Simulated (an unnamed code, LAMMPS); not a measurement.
# Squeezing and shearing a frame of amorphous polythiophene (as short chains C30S7H20) from 400 K (114 atoms): runs compared

How stiff is a frame of amorphous polythiophene (as short chains C30S7H20) from 400 K (114 atoms), and how do its levels respond to strain?

Computed with the unnamed code: Kohn-Sham DFT, PBE+D3(BJ), PAW (set soft_2), plane waves.

### 1. The cell as built

The cell holds 114 atoms: 60 C, 14 S and 40 H. Its edges and angles: a = 11.615 Å, b = 11.615 Å, c = 11.615 Å, α = 90.0°, β = 90.0°, γ = 90.0°. 2 polythiophene chains of 7 units with methyl end groups placed at random, at 1.28 g/cm³; overlaps pushed apart, then 20 ps at 800 K with MMFF94 bonds, angles, torsions, charges and radii (Halgren, J. Comput. Chem. 17, 490 (1996)) in harmonic and 12-6 forms. Snapshot after 30 ps at 400 K and fixed volume.

What the set-up can't give: The network of contacts between molecules at the start is that of the classical potential that made the cell, and needn't be the one that DFT or experiment would give. The Brillouin zone is sampled at Γ only.

### 2. The reference run

The reference is a single point at the end of the relaxation.

Every strained cell starts from the geometry of this run, and its atoms are relaxed with the cell held.

Its input, with most atom lines left out:

```yaml
crystal:
  lattice:
    - [11.11423, -0.98853, 0.07268]
    - [-0.98853, 10.99356, -0.07196]
    - [0.07268, -0.07196, 11.71502]
  atoms:
    - { symbol: C, position: [0.95621, 0.46219, 0.31084] }
    - { symbol: C, position: [0.91904, 0.47394, 0.19042] }
    - { symbol: C, position: [0.80818, 0.49012, 0.14878] }
    - { symbol: C, position: [0.80382, 0.49185, 0.02793] }
    - { symbol: C, position: [0.91198, 0.47682, 0.97562] }
    - { symbol: S, position: [0.01963, 0.46142, 0.07886] }
    - { symbol: C, position: [0.94017, 0.46729, 0.85536] }
    [... atom lines 8 to 114 left out ...]
kpoints:
  mp_grid: { grid: [1, 1, 1] }
hamiltonian:
  xc: pbe
  dispersion: d3bj
scf:
  occupations: { method: fixed }
output:
  forces: true
  stress: true
  populations: intrinsic
  dos:
    method: { smearing: { sigma: 0.08 } }
    de: 0.1
    projected: { site_lists: { C: [C], H: [H], S: [S] } }
  eigenvalues: true
  write_density: true
  write_potential: true
  volumetric_format: npy
```

```
free energy per atom   : -248.4493 eV/atom
r.m.s. force component : 0.00847 eV/Å
pressure               : -0.02001 GPa
```

Filled and empty levels are parted by 1.54 eV (at Γ alone); a semilocal functional tends to put such gaps too low. It is the spacing of short capped chains, not of the long polymer. In a disordered cell it changes from sample to sample, and tail or defect levels can set it.

### 3. The runs

Each row is one run, on 4 threads of Intel Xeon Platinum 8223CL at 3.00GHz (Skylake/Cascade Lake), shared host. The free energy is the program's total, comparable only between runs with the same functional, potentials and atoms.

| run | atoms | outcome | ionic steps, all passes | free energy (eV) | time | host memory (GiB) |
| --- | --- | --- | --- | --- | --- | --- |
| Single point at the start | 114 | converged | - | -28315.637 | 11 s | 1.6 |
| Cell and atoms relaxed | 114 | converged | 27 | -28323.225 | 3.3 min | 1.6 |
| Single point at the relaxed geometry | 114 | converged | - | -28323.225 | 15 s | 1.6 |
| Volume -3 % | 114 | converged | 7 | -28323.190 | 71 s | 1.6 |
| Volume +3 % | 114 | converged | 5 | -28323.197 | 52 s | 1.6 |
| Volume -6 % | 114 | converged | 6 | -28323.061 | 61 s | 1.5 |
| Volume +6 % | 114 | converged | 6 | -28323.127 | 65 s | 1.7 |
| Volume -10 % | 114 | converged | 7 | -28322.715 | 73 s | 1.5 |
| Stretched by 1 % along x | 114 | converged | 5 | -28323.218 | 49 s | 1.6 |
| Compressed by 1 % along x | 114 | converged | 5 | -28323.220 | 47 s | 1.6 |
| Sheared by 2 % in xy | 114 | converged | 5 | -28323.204 | 46 s | 1.6 |

In some runs the program notes that the SCF threshold is loose for the stress.

### 4. Pressure against volume

Atoms are relaxed at each volume, in the scaled cell.

| volume change (%) | volume (Å³/atom) | energy change (meV/atom) | pressure (GPa) | largest move on relaxing (Å) | bonds | gap (eV) |
| --- | --- | --- | --- | --- | --- | --- |
| -10 | 11.209 | 4.47 | 1.35 | 0.39 | 126 | 1.48 |
| -6 | 11.708 | 1.44 | 0.65 | 0.24 | 126 | 1.52 |
| -3 | 12.081 | 0.31 | 0.31 | 0.13 | 126 | 1.53 |
| +0 | 12.455 | 0.00 | -0.02 | - | 126 | 1.54 |
| +3 | 12.828 | 0.24 | -0.18 | 0.13 | 126 | 1.54 |
| +6 | 13.202 | 0.86 | -0.34 | 0.24 | 126 | 1.54 |

### 5. Uniaxial strain and shear

Stress (GPa, compression positive) less that of the relaxed cell, atoms relaxed:

| strain | xx | yy | zz | xy | energy change (meV/atom) |
| --- | --- | --- | --- | --- | --- |
| stretched by 1 % along x | -0.047 | -0.023 | 0.006 | -0.017 | 0.06 |
| compressed by 1 % along x | 0.179 | 0.094 | 0.082 | -0.080 | 0.04 |
| sheared by 2 % in xy | 0.109 | 0.095 | 0.046 | -0.143 | 0.18 |

### 6. Findings

The bulk modulus, from the slope of pressure against ln V over the three points nearest the relaxed volume, is 8.17 GPa; a quadratic over all points gives a pressure derivative of about 11. The gap goes from 1.48 eV at the smallest volume to 1.54 eV at the largest, +0.4 eV per unit of ln V by a straight line, not monotonically (lowest 1.48, highest 1.54 eV), on the run's k-points. Stretch and compression disagree (xx stress changes of -0.05 and 0.18 GPa), so C11 is only a mean of unlike responses. In the Cartesian axes of the cell, finite differences give C11 = 11.3, C12 = 5.86, C13 = 3.81 and C66 = 7.16 GPa (the shear of 2 % is the engineering strain, εxy = 0.01).

Caveats: Strains are finite and relaxations stop at the force tolerance of the input, which can leave moduli too stiff; they are those of a static cell at zero temperature. Volumes are changed with the cell's shape held, so in an anisotropic solid the modulus lies over the one under free hydrostatic load. The program notes that the SCF threshold of the relaxations is loose for the stress.

The DFT runs together took 11 min of wall time.

[Logs are printed without paths, hosts, clocks, repeated set-up lines and the standing remarks that a program may print on its own settings, such as how far it seeks lower states.]

[Hosts, paths, dates, database ids (printed as entryN), source tags and the programs' standing remarks are cut or masked in the printed files.]

[The MMFF94 radii named for the starting cell were scaled by 0.96; in molecules described by MMFF94, hydrogen bound to N, O or S took a small fixed 12-6 site in their place.]
